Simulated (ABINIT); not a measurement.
Two runs on BP (F-43m).

It takes space group F-43m (No. 216, cubic). The conventional cell has a = 4.538 Å, b = 4.538 Å, c = 4.538 Å, α = 90.00°, β = 90.00°, γ = 90.00°. Nearest to B lie 4 P at 1.97 Å. Nearest to P lie 4 B at 1.97 Å. Farther neighbours are not listed.

```xyz
2
Lattice="0.0000 2.2690 2.2690 2.2690 0.0000 2.2690 2.2690 2.2690 0.0000" Properties=species:S:1:pos:R:3 pbc="T T T"
B     0.0000    0.0000    0.0000
P     1.1345    1.1345    1.1345
```

The cell and positions come from the Crystallography Open Database and are kept as given unless a step says otherwise.

The first (ABINIT, G0W0 on LDA, norm-conserving files, 6×6×6 mesh, 116 bands, screening to 244.9 eV, Godby-Needs plasmon pole) moved the gap on the mesh from 1.32 eV to 2.18 eV.

Question: What gap does the second give (ABINIT, evGW0 on LDA, norm-conserving files, 6×6×6 mesh, 116 bands, screening to 244.9 eV, Godby-Needs plasmon pole, carried to self-consistency)?

2.29 eV, that is +0.12 eV from the first. Updating the levels in G widens the gap a little.

A denser mesh or path gives a starting gap of 1.21 eV: the GW mesh misses a band edge, so its gaps are not the fundamental one.

Measured cost of this study's runs, whether or not they are used above (ABINIT, LDA, BP, 2 atoms, cutoff 34 Ha), all on 4 MPI ranks of Arm Neoverse V1, shared host:

| run | k-mesh | bands | screening cutoff | frequencies | runs | wall time |
| --- | --- | --- | --- | --- | --- | --- |
| SCF | 8×8×8 | – | – | – | 1 | 3.9 s |
| states at fixed density | 6×6×6 | 124 | – | – | 1 | 14 s |
| screening | 6×6×6 | 116 | 9 Ha | plasmon pole | 1 | 52 s |
| G0W0 self-energy | 6×6×6 | 116 | 9 Ha | plasmon pole | 1 | 21 s |
| evGW0 self-energy, one cycle | 6×6×6 | 116 | 9 Ha | plasmon pole | 4 | 8.2 min each |

Each time is that of one step. Some steps read the files of earlier runs, which need not all be listed here.

[Paths, hosts, dates, memory and timing lines, banners, echoed tables and standing remarks are left out of the program output.]

[Logs are printed without paths, hosts, clocks, repeated set-up lines and the standing remarks that a program may print on its own settings, such as how far it seeks lower states.]

[Runs of the session that timed out or met a known fault of the program may be left out.]

[Hosts, paths, dates, database ids (printed as entryN), source tags and the programs' standing remarks are cut or masked in the printed files.]

[G0W0 gaps are taken among the corrected bands and points alone; a level outside them can change the order at an edge.]

[Where the unnamed code stands beside ABINIT at settings called matched, ABINIT's density can come from a denser mesh and the files from another edition; pairs whose starting gaps differed by over 0.03 eV were left out, so agreement reads better than it is.]
